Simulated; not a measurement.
# H_i (bond centre, by S) (0) in a 72-atom cell of MgS (F-43m)

How does the lattice of MgS (F-43m) respond to H_i (bond centre, by S) at charge 0, and which states lie at the filling edge? The model is a cell of 72 host atoms with 1 H put in.

Calculated with an electronic-structure code; plane-wave PAW DFT, PBEsol; relaxation and single points of a defect supercell.

## Step 1: The structure

The cell holds 73 atoms: 36 Mg, 36 S and 1 H. Its edges and angles: a = 11.989 Å, b = 11.989 Å, c = 15.985 Å, α = 60.0°, β = 60.0°, γ = 60.0°. It derives from MgS (space group F-43m). Nearest the centre at fractional (0.375, 0.542, 0.531): H73 at 0.00 Å, Mg45 at 1.22 Å, S38 at 1.22 Å, S46 at 3.08 Å, S44 at 3.08 Å, S22 at 3.08 Å, Mg61 at 3.08 Å, Mg39 at 3.08 Å.

Screening for the image-charge correction: ε∞ = 4.14, ε0 = 6.69, computed on the host (DFPT, PBEsol).

The cell's shortest repeat is 12.0 Å.

Spin is on, and the cell's moment is fixed at 1 μB.

## Step 2: Geometry, PBEsol

The atoms start from small random displacements. Forces are taken at the zone centre alone. The electron count is odd, so at least one spin is unpaired; this run locks the moment at 1 μB.

q0_M1.relax/input.yaml reads:

```yaml
crystal:
  lattice:
    - [0.0, 8.4772986, 8.4772986]
    - [8.4772986, 0.0, 8.4772986]
    - [11.3030648, 11.3030648, 0.0]
  atoms:
    - { symbol: Mg, position: [0.0, 0.0, 0.0] }
    - { symbol: S, position: [0.08333333, 0.08333333, 0.0625] }
    - { symbol: Mg, position: [0.0, 0.0, 0.25] }
    - { symbol: S, position: [0.08333333, 0.08333333, 0.3125] }
    - { symbol: Mg, position: [0.0, 0.0, 0.5] }
    - { symbol: S, position: [0.08333333, 0.08333333, 0.5625] }
    - { symbol: Mg, position: [0.0, 0.0, 0.75] }
    - { symbol: S, position: [0.08333333, 0.08333333, 0.8125] }
    - { symbol: Mg, position: [0.0, 0.33333333, 0.0] }
    - { symbol: S, position: [0.08333333, 0.41666667, 0.0625] }
    - { symbol: Mg, position: [0.0, 0.33333333, 0.25] }
    - { symbol: S, position: [0.08333333, 0.41666667, 0.3125] }
    - { symbol: Mg, position: [0.0, 0.33333333, 0.5] }
    - { symbol: S, position: [0.08333333, 0.41666667, 0.5625] }
    - { symbol: Mg, position: [0.0, 0.33333333, 0.75] }
    - { symbol: S, position: [0.08333333, 0.41666667, 0.8125] }
    - { symbol: Mg, position: [0.0, 0.66666667, 0.0] }
    - { symbol: S, position: [0.08333333, 0.75, 0.0625] }
    - { symbol: Mg, position: [0.0, 0.66666667, 0.25] }
    - { symbol: S, position: [0.08333333, 0.75, 0.3125] }
    - { symbol: Mg, position: [0.0, 0.66666667, 0.5] }
    - { symbol: S, position: [0.08333333, 0.75, 0.5625] }
    - { symbol: Mg, position: [0.0, 0.66666667, 0.75] }
    - { symbol: S, position: [0.08333333, 0.75, 0.8125] }
    - { symbol: Mg, position: [0.33333333, 0.0, 0.0] }
    - { symbol: S, position: [0.41666667, 0.08333333, 0.0625] }
    - { symbol: Mg, position: [0.33333333, 0.0, 0.25] }
    - { symbol: S, position: [0.41666667, 0.08333333, 0.3125] }
    - { symbol: Mg, position: [0.33333333, 0.0, 0.5] }
    - { symbol: S, position: [0.41666667, 0.08333333, 0.5625] }
    - { symbol: Mg, position: [0.33333333, 0.0, 0.75] }
    - { symbol: S, position: [0.41666667, 0.08333333, 0.8125] }
    - { symbol: Mg, position: [0.33333333, 0.33333333, 0.0] }
    - { symbol: S, position: [0.41666667, 0.41666667, 0.0625] }
    - { symbol: Mg, position: [0.33333333, 0.33333333, 0.25] }
    - { symbol: S, position: [0.41666667, 0.41666667, 0.3125] }
    - { symbol: Mg, position: [0.33333333, 0.33333333, 0.5] }
    - { symbol: S, position: [0.41666667, 0.41666667, 0.5625] }
    - { symbol: Mg, position: [0.33333333, 0.33333333, 0.75] }
    - { symbol: S, position: [0.41666667, 0.41666667, 0.8125] }
    - { symbol: Mg, position: [0.33333333, 0.66666667, 0.0] }
    - { symbol: S, position: [0.41666667, 0.75, 0.0625] }
    - { symbol: Mg, position: [0.33333333, 0.66666667, 0.25] }
    - { symbol: S, position: [0.41666667, 0.75, 0.3125] }
    - { symbol: Mg, position: [0.33333333, 0.66666667, 0.5] }
    - { symbol: S, position: [0.41666667, 0.75, 0.5625] }
    - { symbol: Mg, position: [0.33333333, 0.66666667, 0.75] }
    - { symbol: S, position: [0.41666667, 0.75, 0.8125] }
    - { symbol: Mg, position: [0.66666667, 0.0, 0.0] }
    - { symbol: S, position: [0.75, 0.08333333, 0.0625] }
    - { symbol: Mg, position: [0.66666667, 0.0, 0.25] }
    - { symbol: S, position: [0.75, 0.08333333, 0.3125] }
    - { symbol: Mg, position: [0.66666667, 0.0, 0.5] }
    - { symbol: S, position: [0.75, 0.08333333, 0.5625] }
    - { symbol: Mg, position: [0.66666667, 0.0, 0.75] }
    - { symbol: S, position: [0.75, 0.08333333, 0.8125] }
    - { symbol: Mg, position: [0.66666667, 0.33333333, 0.0] }
    - { symbol: S, position: [0.75, 0.41666667, 0.0625] }
    - { symbol: Mg, position: [0.66666667, 0.33333333, 0.25] }
    - { symbol: S, position: [0.75, 0.41666667, 0.3125] }
    - { symbol: Mg, position: [0.66666667, 0.33333333, 0.5] }
    - { symbol: S, position: [0.75, 0.41666667, 0.5625] }
    - { symbol: Mg, position: [0.66666667, 0.33333333, 0.75] }
    - { symbol: S, position: [0.75, 0.41666667, 0.8125] }
    - { symbol: Mg, position: [0.66666667, 0.66666667, 0.0] }
    - { symbol: S, position: [0.75, 0.75, 0.0625] }
    - { symbol: Mg, position: [0.66666667, 0.66666667, 0.25] }
    - { symbol: S, position: [0.75, 0.75, 0.3125] }
    - { symbol: Mg, position: [0.66666667, 0.66666667, 0.5] }
    - { symbol: S, position: [0.75, 0.75, 0.5625] }
    - { symbol: Mg, position: [0.66666667, 0.66666667, 0.75] }
    - { symbol: S, position: [0.75, 0.75, 0.8125] }
    - { symbol: H, position: [0.375, 0.541667, 0.53125] }
  host:
    repeats: [3, 3, 4]
    atoms:
      - { symbol: Mg, position: [0.0, 0.0, 0.0] }
      - { symbol: S, position: [0.25, 0.25, 0.25] }
basis:
  ecutwfc: 420
  xc_grid: 2
hamiltonian:
  xc: pbesol
kpoints:
  mp_grid: { grid: [1, 1, 1] }
magnetization:
  spin_polarized: true
  initial_magnetization: 1
  spin_locking: { lock_magnetization: hard }
scf:
  occupations: { method: fixed }
  max_iter: 60
output:
  forces: true
  charged_corrections:
    epsilon: 4.14
    static_epsilon: 6.69
    defect_position: [0.375, 0.541667, 0.53125]
relax:
  f_tol: 0.02
  max_steps: 80
  random_displacement: { seed: 4613 }
checkpoint:
  write: "../q0_M1.relax.run"
  compress: false
  write_wavefunctions: true
  write_every: 100000
```

Started as:

```sh
$ dft run input.yaml --threads 4 --pin off --max-ram 6594MiB --backend cpu --events-out ev --progress --plain --runs-dir out
```

Numbers of over 12 decimals in the logs are rounded to 6 here.

The program printed:

```text
[... repeated set-up lines and file paths are left out, and long positions are rounded to six places ...]
Engine: dft, aarch64-unknown-linux-gnu
Pseudopotentials: kind: paw
Pseudopotential: Mg, paw, valence charge 10, recommended cutoff 420 eV (normal), Mg.paw
Pseudopotential: S, paw, valence charge 6, recommended cutoff 420 eV (normal), S.paw
Pseudopotential: H, paw, valence charge 1, recommended cutoff 420 eV (normal), H.paw
Functional definition: PBEsol
  exchange = pbesol_x
  correlation = pbesol_c
Crystal: 73 atoms, lattice volume = 1624.580 Å³
Basis set: ecut = 420 eV, 31637 PW (Γ), exchange–correlation on 162×162×216 points (8 copies of the dense FFT grid, shifted against one another)
Bands: 362, of which v1, the nominal top of the filled ones, is band 289 counted from 1 (288 counted from 0)
Symmetry: 1 space group operations
k-points: 1
Non-local potential: Mg, projectors of the file, l = 0: 3, l = 1: 2, l = 2: 1
Non-local potential: S, projectors of the file, l = 0: 2, l = 1: 2, l = 2: 2
Non-local potential: H, projectors of the file, l = 0: 2, l = 1: 1
PAW form: soft (Blöchl's): semilocal exchange-correlation on the pseudo side does not see the compensation charge
PAW frozen core: Mg, regenerated for the run's functional, and the local potential with it (the file was generated under x = pbe(κ = 0.804, μ = 0.219515), c = pbe(β = 0.066725))
PAW frozen core: S, regenerated for the run's functional, and the local potential with it (the file was generated under x = pbe(κ = 0.804, μ = 0.219515), c = pbe(β = 0.066725))
PAW one-centre angular grid: Mg, 110 points (default); XC on 64 Gauss nodes
PAW one-centre angular grid: S, 110 points (default); XC on 64 Gauss nodes
PAW one-centre angular grid: H, 110 points (default); XC on 64 Gauss nodes
Initial density: superposition of atomic densities (chi_scale 0.1, normalization cell, long waves kept (reshape's long-wave potential 0.04 eV rms))
Starting moments: Σ|m| = 1 μB on 73 of 73 sites
Initial wavefunctions: pseudopotential atomic-orbital guess
Functional: x = pbesol(κ = 0.804, μ = 0.123457), c = pbesol(β = 0.046)
SCF iter   1: F=—  HF=-100804.011920 eV  |F-HF|=—  |Δ(HF+E_count)|=         —  Δρ=1.93e-2 (↑1.78e-2 ↓1.93e-2)  dr2=2.29e1  dr2_m=1.43e-2  M=1.000 μB ∫|m|=1.000 μB  β_m=0.30  ethr=3.10e-3  ⟨swp⟩=5.0  Hψ=2172  notcnv=0  defer=132
preconditioner: auto → Resta (q_TF=auto, 2.296 Å⁻¹)  ε∞=3.5  [insulator: Δε(μ)=0.940 eV  Ē_g=9.914 eV  n_scr=338 (ndim 8)  ℏωp=15.6 eV  f_vac=0.000  ε∞_Penn≈3.5]
spin=Collinear: Resta preconditioning applied to the charge; magnetization (m = ρ↑ − ρ↓) channel mixes plain (no charge-response kernel on spin).
SCF iter   2: F=—  HF=-100800.569059 eV  |F-HF|=—  |Δ(HF+E_count)|=    3.44e0  Δρ=1.35e-2 (↑1.25e-2 ↓1.35e-2)  dr2=1.14e1  dr2_m=7.43e-3  M=1.000 μB ∫|m|=1.006 μB  β_m=0.63  ethr=3.10e-3  ⟨swp⟩=2.0  Hψ=780  notcnv=0  defer=140
SCF iter   3: F=—  HF=-100798.391170 eV  |F-HF|=—  |Δ(HF+E_count)|=    2.18e0  Δρ=2.20e-3 (↑2.20e-3 ↓1.95e-3)  dr2=3.83e-1  dr2_m=5.14e-3  M=1.000 μB ∫|m|=1.059 μB  β_m=0.78  ethr=1.97e-3  ⟨swp⟩=3.5  Hψ=993  notcnv=0  defer=142
SCF iter   4: F=—  HF=-100798.444519 eV  |F-HF|=—  |Δ(HF+E_count)|=   5.33e-2  Δρ=7.40e-4 (↑7.40e-4 ↓5.36e-4)  dr2=4.95e-2  dr2_m=9.82e-4  M=1.000 μB ∫|m|=1.075 μB  β_m=0.75  ethr=6.64e-5  ⟨swp⟩=4.0  Hψ=1286  notcnv=0  defer=143
SCF iter   5: F=—  HF=-100798.447393 eV  |F-HF|=—  |Δ(HF+E_count)|=   2.87e-3  Δρ=3.13e-4 (↑3.13e-4 ↓2.47e-4)  dr2=9.02e-3  dr2_m=9.67e-5  M=1.000 μB ∫|m|=1.080 μB  β_m=0.86  ethr=8.58e-6  ⟨swp⟩=4.0  Hψ=1239  notcnv=0  defer=143
SCF iter   6: F=—  HF=-100798.452127 eV  |F-HF|=—  |Δ(HF+E_count)|=   4.73e-3  Δρ=1.13e-4 (↑1.13e-4 ↓1.11e-4)  dr2=8.39e-4  dr2_m=2.09e-6  M=1.000 μB ∫|m|=1.081 μB  β_m=0.79  ethr=1.56e-6  ⟨swp⟩=3.0  Hψ=1259  notcnv=0  defer=143
SCF iter   7: F=—  HF=-100798.452499 eV  |F-HF|=—  |Δ(HF+E_count)|=   3.72e-4  Δρ=2.69e-5 (↑2.67e-5 ↓2.69e-5)  dr2=5.30e-5  dr2_m=1.23e-7  M=1.000 μB ∫|m|=1.082 μB  β_m=0.90  ethr=1.45e-7  ⟨swp⟩=2.0  Hψ=1256  notcnv=0  defer=143
SCF iter   8: F=-100798.452582 eV  HF=-100798.452579 eV  |F-HF|=2.43e-6  |Δ(HF+E_count)|=   8.01e-5  Δρ=6.09e-6 (↑6.09e-6 ↓5.12e-6)  dr2=2.38e-6  dr2_m=5.12e-8  M=1.000 μB ∫|m|=1.082 μB  ethr=1.73e-9  ⟨swp⟩=4.0  Hψ=2103  notcnv=0
SCF 1 converged in 8 iterations: F = -100798.452582 eV  dr2 = 2.38e-6
  greatest PAW one-centre occupation: 1.001 electrons in one spin orbital (limit 2), on the Mg atom at site 44 (counted from 0), in its partial waves of l = 1
relax step   1: F+E_penalty+E_count = -100798.45258168 eV  Δ(F+E_penalty+E_count) = +0.000e0 eV  max|allowed force component| = 6.973e0 eV/Å  Δτ_max = 0.0000 Å  (8 SCF iters, dr2 threshold 1.00e-5 eV, accepted)
[... the SCF cycles and remarks between the steps are left out from here to the last step ...]
relax step   2: F+E_penalty+E_count = -100800.95108886 eV  Δ(F+E_penalty+E_count) = -2.499e0 eV  max|allowed force component| = 3.901e0 eV/Å  Δτ_max = 0.1523 Å  (6 SCF iters, dr2 threshold 1.00e-4 eV, accepted)
relax step   3: F+E_penalty+E_count = -100802.34163107 eV  Δ(F+E_penalty+E_count) = -1.391e0 eV  max|allowed force component| = 1.193e0 eV/Å  Δτ_max = 0.1947 Å  (6 SCF iters, dr2 threshold 1.00e-4 eV, accepted)
relax step   4: F+E_penalty+E_count = -100802.68905898 eV  Δ(F+E_penalty+E_count) = -3.474e-1 eV  max|allowed force component| = 1.735e-1 eV/Å  Δτ_max = 0.1970 Å  (6 SCF iters, dr2 threshold 1.00e-4 eV, accepted)
relax step   5: F+E_penalty+E_count = -100802.71722547 eV  Δ(F+E_penalty+E_count) = -2.817e-2 eV  max|allowed force component| = 7.566e-2 eV/Å  Δτ_max = 0.0756 Å  (6 SCF iters, dr2 threshold 1.88e-6 eV, accepted)
relax step   6: F+E_penalty+E_count = -100802.72980478 eV  Δ(F+E_penalty+E_count) = -1.258e-2 eV  max|allowed force component| = 6.549e-2 eV/Å  Δτ_max = 0.1335 Å  (7 SCF iters, accepted)
relax step   7: F+E_penalty+E_count = -100802.73212113 eV  Δ(F+E_penalty+E_count) = -2.316e-3 eV  max|allowed force component| = 3.631e-2 eV/Å  Δτ_max = 0.0614 Å  (6 SCF iters, dr2 threshold 8.16e-7 eV, accepted)
relax step   8: F+E_penalty+E_count = -100802.73299907 eV  Δ(F+E_penalty+E_count) = -8.779e-4 eV  max|allowed force component| = 2.339e-2 eV/Å  Δτ_max = 0.0392 Å  (6 SCF iters, dr2 threshold 4.05e-7 eV, accepted)
SCF iter   1: F=—  HF=-100802.733551 eV  |F-HF|=—  |Δ(HF+E_count)|=         —  Δρ=2.70e-4 (↑2.70e-4 ↓1.48e-4)  dr2=2.89e-3  dr2_m=2.41e-4  M=1.000 μB ∫|m|=1.074 μB  β_m=0.30  ethr=3.30e-6  ⟨swp⟩=6.0  Hψ=1505  notcnv=0  defer=143
SCF iter   2: F=—  HF=-100802.733318 eV  |F-HF|=—  |Δ(HF+E_count)|=   2.32e-4  Δρ=1.82e-4 (↑1.82e-4 ↓1.07e-4)  dr2=1.22e-3  dr2_m=1.07e-4  M=1.000 μB ∫|m|=1.074 μB  β_m=0.59  ethr=5.01e-7  ⟨swp⟩=2.0  Hψ=991  notcnv=0  defer=141
SCF iter   3: F=—  HF=-100802.733236 eV  |F-HF|=—  |Δ(HF+E_count)|=   8.28e-5  Δρ=2.85e-5 (↑2.85e-5 ↓2.03e-5)  dr2=3.63e-5  dr2_m=2.05e-6  M=1.000 μB ∫|m|=1.073 μB  β_m=0.78  ethr=2.12e-7  ⟨swp⟩=2.5  Hψ=999  notcnv=0  defer=132
SCF iter   4: F=—  HF=-100802.733316 eV  |F-HF|=—  |Δ(HF+E_count)|=   8.04e-5  Δρ=6.40e-6 (↑6.40e-6 ↓3.72e-6)  dr2=3.54e-6  dr2_m=8.96e-8  M=1.000 μB ∫|m|=1.073 μB  β_m=0.82  ethr=6.30e-9  ⟨swp⟩=3.0  Hψ=889  notcnv=0  defer=132
SCF iter   5: F=—  HF=-100802.733316 eV  |F-HF|=—  |Δ(HF+E_count)|=   5.69e-9  Δρ=2.20e-6 (↑2.20e-6 ↓1.72e-6)  dr2=3.40e-7  dr2_m=1.32e-8  M=1.000 μB ∫|m|=1.073 μB  β_m=0.91  ethr=6.14e-10  ⟨swp⟩=3.0  Hψ=889  notcnv=0  defer=132
iter 6 did not close the SCF: its close was put off for a magnetic moment that had not settled (scf_convergence_deferred on its scf_iter line)
SCF iter   6: F=-100802.733316 eV  HF=-100802.733316 eV  |F-HF|=6.40e-9  |Δ(HF+E_count)|=   1.43e-7  Δρ=4.98e-7 (↑4.98e-7 ↓4.68e-7)  dr2=2.51e-8  dr2_m=5.90e-10  M=1.000 μB ∫|m|=1.073 μB  β_m=0.93  ethr=1.73e-11  ⟨swp⟩=4.0  Hψ=2046  notcnv=0
SCF iter   7: F=-100802.733316 eV  HF=-100802.733316 eV  |F-HF|=1.16e-9  |Δ(HF+E_count)|=   1.48e-8  Δρ=1.34e-7 (↑1.34e-7 ↓1.15e-7)  dr2=1.45e-9  dr2_m=4.39e-11  M=1.000 μB ∫|m|=1.073 μB  ethr=4.35e-12  ⟨swp⟩=1.0  Hψ=1813  notcnv=0
SCF 9 converged in 7 iterations: F = -100802.733316 eV  dr2 = 1.45e-9
relax step   9: F+E_penalty+E_count = -100802.73331629 eV  Δ(F+E_penalty+E_count) = -3.172e-4 eV  max|allowed force component| = 5.108e-3 eV/Å  Δτ_max = 0.0289 Å  (7 SCF iters, accepted)
NSCF: frozen V_eff on 1 k-points
the band table was solved once a step of the walk had ended and its energy, with any forces and stress, was formed, with the checks that follow a solve (3123 applications of the Hamiltonian). They found nothing against the state; [...]
SCF converged after 7 iterations
Stability checked in part: among states of this total moment the steps that led to this state did not find it unstable. No probe was made; neither looks for a lower state of another moment (fixed_total_moment; see scf.lower_state_search)
Magnetization: 1.0000 μB (289.0000 up, 288.0000 down)
Absolute magnetization: 1.0732 μB (∫|ρ↑−ρ↓|, with the PAW one-centre terms)
Spin contamination: 0.0019 ħ² per cell (⟨S²⟩ above its minimum at these occupations)
Per-site moments (μB) at R_I (Å): [(0.000427195, 1.008171), (0.00072471, 1.008377), (0.000507573, 1.008052), [... 70 left out ...]
Free energy (F): -100802.733316 eV
Harris-Foulkes:  -100802.733316 eV  (|F-HF|=1.16e-9)
Internal energy: -100802.733316 eV  (E = F + TS)
E sigma→0 (E₀):  -100802.733316 eV
Fermi energy:    5.969267 (↑ 5.969267, ↓ 3.142950) eV
--- Per-component energies (eV) ---
  E_band       = -13250.940016
  E_kinetic    = 6643.263374
  E_local      = -67802.122054  (includes V_loc(G=0)·N_el)
  E_nonlocal   = 4481.438048
  E_hartree    = 24549.646801
  E_xc         = -4532.988391
  E_vxc        = -4536.892318  (∫ρ·V_xc dr)
  E_paw        = -31153.657338  (= ΣΔE_a)
  E_vpaw       = -1135.919205  (= ΣTr[D̂ρ^β])
  E_aug_tail   = -0.001162  (compensation charges beyond the density's cutoff)
  E_ewald      = -32992.661811
  E_core_change = 4.349217  (= ΣΔE_core)
  E_smearing   = -0.000000  (= −TS)
  E_closure    = 0.000000  (closes the sum)
  Σ components = -100802.733316   (vs F -100802.733316, Δ=0.00e0)
--- Forces (eV/Å), atoms counted from 1 ---
  atom   1  Mg    -0.00018175     0.00036840    -0.00079500
  atom   2  S      0.00072198     0.00004032     0.00150672
  [... 19 atoms left out ...]
  atom  22  S      0.00171308     0.00053938     0.00148964
  [... 14 atoms left out ...]
  atom  37  Mg     0.00069767    -0.00112039     0.00277776
  atom  38  S      0.00004028     0.00340238     0.00114143
  atom  39  Mg    -0.00381798    -0.00316096     0.00130128
  [... 4 atoms left out ...]
  atom  44  S      0.00030273     0.00077551     0.00051394
  atom  45  Mg    -0.00094388    -0.00006916    -0.00208188
  atom  46  S      0.00074125     0.00136779     0.00019738
  [... 14 atoms left out ...]
  atom  61  Mg    -0.00116721    -0.00167194    -0.00294930
  [... 7 atoms left out ...]
  atom  69  Mg     0.00046126     0.00089827     0.00023166
  [... 3 atoms left out ...]
  atom  73  H      0.00510842    -0.00392479     0.00450471
  max |Σ_I F_I| component: 5.84e-6 eV/Å
--- Band table (eV) ---
  k-point 0 ↑: bands = ["-70.3088", "-70.3086", "-70.3054", "-70.3030", [... 354 left out ...] "10.8931", "10.8987", "10.9039", "10.9131"]
  k-point 0 ↓: bands = ["-70.3092", "-70.3084", "-70.3052", "-70.3033", [... 354 left out ...] "10.9047", "10.9073", "10.9187", "10.9218"]
--- Relaxed structure (9 steps of the walk, 9 accepted, 0 SCFs on fresh bases) ---
  F+E_penalty+E_count = -100802.73331629 eV   max|allowed force component| = 5.108e-3 eV/Å
  atoms:
    - { symbol: Mg, position: [0.000442, 0.001268, -1.8015097386492123e-5] }
    - { symbol: S, position: [0.082849, 0.083839, 0.063793] }
    [... 19 atoms left out ...]
    - { symbol: S, position: [0.077847, 0.756468, 0.562338] }
    [... 14 atoms left out ...]
    - { symbol: Mg, position: [0.332133, 0.321059, 0.500772] }
    - { symbol: S, position: [0.437804, 0.351829, 0.580724] }
    - { symbol: Mg, position: [0.332389, 0.317307, 0.764211] }
    [... 4 atoms left out ...]
    - { symbol: S, position: [0.417879, 0.764343, 0.301097] }
    - { symbol: Mg, position: [0.321878, 0.709336, 0.485295] }
    - { symbol: S, position: [0.417986, 0.756249, 0.560851] }
    [... 14 atoms left out ...]
    - { symbol: Mg, position: [0.680714, 0.322826, 0.499135] }
    [... 7 atoms left out ...]
    - { symbol: Mg, position: [0.667135, 0.668536, 0.498329] }
    [... 3 atoms left out ...]
    - { symbol: H, position: [0.384042, 0.509683, 0.539253] }
```

Run time: 3.3 min. Hardware: 4 threads of Arm Neoverse V2, shared host; peak memory 3.4 GiB; 13 min of CPU time.

Step by step:

```
step  energy less that of the first step (eV)  largest force component (eV/Å)
   1                                   0.0000                          6.9734
   2                                  -2.4985                          3.9005
   3                                  -3.8890                          1.1934
   4                                  -4.2365                          0.1735
   5                                  -4.2646                          0.0757
   6                                  -4.2772                          0.0655
   7                                  -4.2795                          0.0363
   8                                  -4.2804                          0.0234
   9                                  -4.2807                          0.0051
```

The atoms that moved most (Å, from the sites as typed, ahead of the random displacement, the mean shift of all atoms taken out):

```
atom      dx      dy      dz  length
 S38  -0.342   0.377  -0.374   0.632
Mg45   0.197  -0.271   0.261   0.425
 H73  -0.179   0.159  -0.198   0.311
Mg39   0.027   0.145  -0.148   0.209
 S44  -0.006  -0.126   0.128   0.180
Mg37  -0.094  -0.009  -0.118   0.151
 S32  -0.021   0.101  -0.108   0.149
Mg27   0.027  -0.097   0.104   0.144
```

The largest force component ends at 0.0051 eV/Å, within the tolerance of 0.02 eV/Å. The energy fell by 4.28 eV, counted from the randomly displaced start.

Neighbours of H73 at the end:

```
atom  distance (Å)
 S38         1.546
Mg45         1.955
Mg37         3.010
Mg61         3.044
Mg39         3.089
 S22         3.353
 S46         3.374
 S44         3.471
```

(Part 1 of 2 ends here.)

[Logs are printed without paths, hosts, clocks, repeated set-up lines and the standing remarks that a program may print on its own settings, such as how far it seeks lower states.]

[Hosts, paths, dates, database ids (printed as entryN), source tags and the programs' standing remarks are cut or masked in the printed files.]

[A defect's name tells the site on which it was built; relaxed atoms can leave that site.]

[For some hosts the program warned that the k-mesh of the response run may be too coarse for force constants and the static dielectric constant; such warnings are not shown here.]
